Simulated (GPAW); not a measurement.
# Energy-loss spectra of TiTe2 at finite momentum

Aim: the loss function of TiTe2 against energy and momentum transfer, as electron energy-loss or inelastic X-ray scattering sees it.

Program: GPAW 26.7.0. Level of theory: DFT, PBE, plane-wave PAW (GPAW data sets), scalar-relativistic, RPA, finite momentum transfer. Results are calculated unless marked as measured.

## Step 1: The starting structure

Symmetry: P-3m1, No. 164, trigonal system. The conventional cell has a = 3.777 Å, b = 3.777 Å, c = 6.498 Å, α = 90.00°, β = 90.00°, γ = 120.00°. Nearest to Te lie 3 Ti at 2.77 Å. Nearest to Ti lie 6 Te at 2.77 Å. Farther neighbours and most contacts between anions are not listed.

As a file:

```cif
data_structure
_symmetry_space_group_name_H-M 'P 1'
_symmetry_Int_Tables_number 1
_cell_length_a 3.7770
_cell_length_b 3.7770
_cell_length_c 6.4980
_cell_angle_alpha 90.000
_cell_angle_beta 90.000
_cell_angle_gamma 120.000
_cell_volume 80.28
loop_
_atom_site_label
_atom_site_type_symbol
_atom_site_fract_x
_atom_site_fract_y
_atom_site_fract_z
_atom_site_occupancy
Te1 Te 0.33333 0.66667 0.73720 1
Te2 Te 0.66667 0.33333 0.26280 1
Ti3 Ti 0.00000 0.00000 0.00000 1
```

## Step 2: Bands for the response

The response needs many more empty bands than the density does.

This step: DFT, PBE, plane-wave PAW (GPAW data sets), scalar-relativistic, bands at fixed density (GPAW 26.7.0).

Input file nscf.py:

```python
from ase.dft.bandgap import bandgap
from gpaw import GPAW, FermiDirac

calc = GPAW('gs.gpw').fixed_density(kpts={'size': (9, 9, 5), 'gamma': True}, nbands=76, convergence={'bands': 70},
                                    occupations=FermiDirac(0.05), txt='nscf.txt')
print('gap (eV)', bandgap(calc, output=None)[0])
print('direct gap (eV)', bandgap(calc, direct=True, output=None)[0])
print('top band over the Fermi level (eV)', min(calc.get_eigenvalues(kpt=k)[69] for k in range(len(calc.get_ibz_k_points()))) - calc.get_fermi_level())
calc.write('full.gpw', mode='all')
```

Run with:

```
$ OMP_NUM_THREADS=1 python nscf.py
```

Numbers of over 12 decimals in the logs are rounded to 6 here.

Output:

```text
Diagonalizing LCAO Hamiltonian
Converting LCAO to pw mode
convergence criteria:
- Maximum integral of absolute [eigenst]ate change: 4e-08 eV^2 / valence electron
maximum number of iterations: 150

SCF iterations
|iter     |      energy | eigst |  dens |
|iter:   1||             | +3.87 |       |
|iter:   2||             | +2.66 |       |
|iter:   3||             | +1.68 |       |
[...]
|iter:  20||             | -6.83 |       |
|iter:  21||             | -7.23 |       |
|iter:  22||             | -7.61c|       |
SCF steps: 22
  __  _  _
 | _ |_)|_||  |
 |__||  | ||/\| - 26.7.0

Versions:
  Python: 3.12.14
  ASE:    3.29.0
  Numpy:  2.5.5
  Scipy:  1.18.1
  Libxc:  7.0.0

Input parameters:
  mode=PW(ecut=500.0),
  convergence={'bands': 70},
  gpts=array([20, 20, 35]),
  kpts=MonkhorstPack(size=(9, 9, 5), gamma=True),
  maxiter=150,
  nbands=76,
  occupations=Occupations(name='fermi-dirac', width=0.05, fixmagmom=False),
  parallel={},
  xc=XC(name='PBE')

--- standard output ---
gap (eV) 0.0
direct gap (eV) 0.0
top band over the Fermi level (eV) 36.387351
```

Wall time 4.3 min (1 thread of Arm Neoverse V1, shared host); peak memory 0.31 GiB.

## Step 3: Loss at finite momentum

The inverse dielectric function at finite momentum is what electrons and inelastic X-rays measure.

This step: DFT, PBE, plane-wave PAW (GPAW data sets), scalar-relativistic, RPA, finite momentum transfer (GPAW 26.7.0).

Input file eels.py:

```python
import numpy as np
from gpaw.response.df import DielectricFunction

df = DielectricFunction('full.gpw', frequencies={'type': 'nonlinear', 'domega0': 0.03, 'omega2': 8},
                        ecut=50,
                        eta=0.15,
                        nbands=70,
                        txt='df.txt')
for i, q_c in enumerate([[0.1111111111, 0.0000000000, 0.0000000000], [0.2222222222, 0.0000000000, 0.0000000000], [0.3333333333, 0.0000000000, 0.0000000000], [0.4444444444, 0.0000000000, 0.0000000000]]):
    df.get_eels_spectrum(xc='RPA', q_c=np.array(q_c), filename=f'eels_{i}.csv')
```

Run with:

```
$ OMP_NUM_THREADS=1 python eels.py
```

Output:

```text
Using integrator: PointIntegrator
NonLinearFrequencyDescriptor(from 0.000 to 97.120 eV, 538 points)
Nonperiodic BCs:  [False False False]
Using integrator: PointIntegrator
NonLinearFrequencyDescriptor(from 0.000 to 97.120 eV, 538 points)
Nonperiodic BCs:  [False False False]
Using integrator: PointIntegrator

Calculating chi0 body with:
    Ground state adapter containing:
    Number of spins: 1
    Number of kpoints: 405
    Number of irreducible kpoints: 50
    Number of completely occupied states: 9
    Number of partially occupied states: 13

    Linear response parametrization:
    q_c: [0.1111111111, 0.0, 0.0]
    Number of frequency points: 538
    Planewave cutoff: 50.0
    Number of bands: 70
    Number of planewaves: 63
    Broadening (eta): 0.15

Integrating chi0 body.

Symmetries of q_c:
    Direct symmetries (Uq -> q): 2
    Indirect symmetries (TUq -> q): 0
In total 2 allowed symmetries.

225 groups of equivalent kpoints. 44.444444% reduction.

Integral kind: spectral function
```

The job ended after 2.8 min (1 thread; peak memory 0.35 GiB).

This step gave:

- centre of weight of the strongest loss peak in the window: 18.39 eV

The loss function −Im 1/ε(q,E) has structure finer than the step of the table below, so its rows give means over 2.5 eV, whole bins alone (the curve runs from 0 to 36 eV). Peaks (eV: height): q = 0.21 Å⁻¹ 18.16: 3.39; q = 0.43 Å⁻¹ 18.62: 3.09; q = 0.64 Å⁻¹ 18.97: 2.57; q = 0.85 Å⁻¹ 20.82: 1.98.

The momentum lies along (0.87, 0.50, 0.00); shown as far as the bands summed reach, 36 eV; sum at mesh points, not converged in k. Loss function −Im 1/ε(q,E) against energy loss; means over each step:

| energy loss (eV) | q = 0.21 Å⁻¹ | q = 0.43 Å⁻¹ | q = 0.64 Å⁻¹ | q = 0.85 Å⁻¹ |
| --- | --- | --- | --- | --- |
| 2.5 | 0.0800 | 0.0679 | 0.0593 | 0.0525 |
| 5.0 | 0.174 | 0.164 | 0.150 | 0.140 |
| 7.5 | 0.197 | 0.212 | 0.230 | 0.225 |
| 10.0 | 0.305 | 0.268 | 0.246 | 0.239 |
| 12.5 | 0.592 | 0.528 | 0.426 | 0.372 |
| 15.0 | 0.994 | 0.909 | 0.770 | 0.603 |
| 17.5 | 2.67 | 2.28 | 1.77 | 1.23 |
| 20.0 | 2.11 | 2.15 | 2.07 | 1.77 |
| 22.5 | 0.852 | 1.04 | 1.32 | 1.60 |
| 25.0 | 0.470 | 0.528 | 0.650 | 0.839 |
| 27.5 | 0.246 | 0.267 | 0.301 | 0.377 |
| 30.0 | 0.144 | 0.147 | 0.168 | 0.212 |
| 32.5 | 0.0920 | 0.0897 | 0.0967 | 0.117 |

## Step 4: Results

| Item | Value |
| --- | --- |
| centre of weight of the strongest loss peak in the window (loss at finite momentum, q = 0.21 per Å) | 18.4 eV |

In words: At q = 0.21 Å⁻¹ the loss function has distinct maxima near 18.2 eV. Loss at finite momentum: the centre of weight of the main loss peak, taken over the points above half height, moves from 18.4 eV at q = 0.21 Å⁻¹ to 20.6 eV at 0.85 Å⁻¹. Heights and fine structure depend on the k-mesh and the broadening typed. Spin-orbit coupling is left out although heavy atoms are present. The window ends at 36 eV, and stronger loss can lie above it. 

[Machine, clock and banner lines and Python warnings are left out of the logs.]

[Logs are printed without paths, hosts, clocks, repeated set-up lines and the standing remarks that a program may print on its own settings, such as how far it seeks lower states.]

[Hosts, paths, dates, database ids (printed as entryN), source tags and the programs' standing remarks are cut or masked in the printed files.]
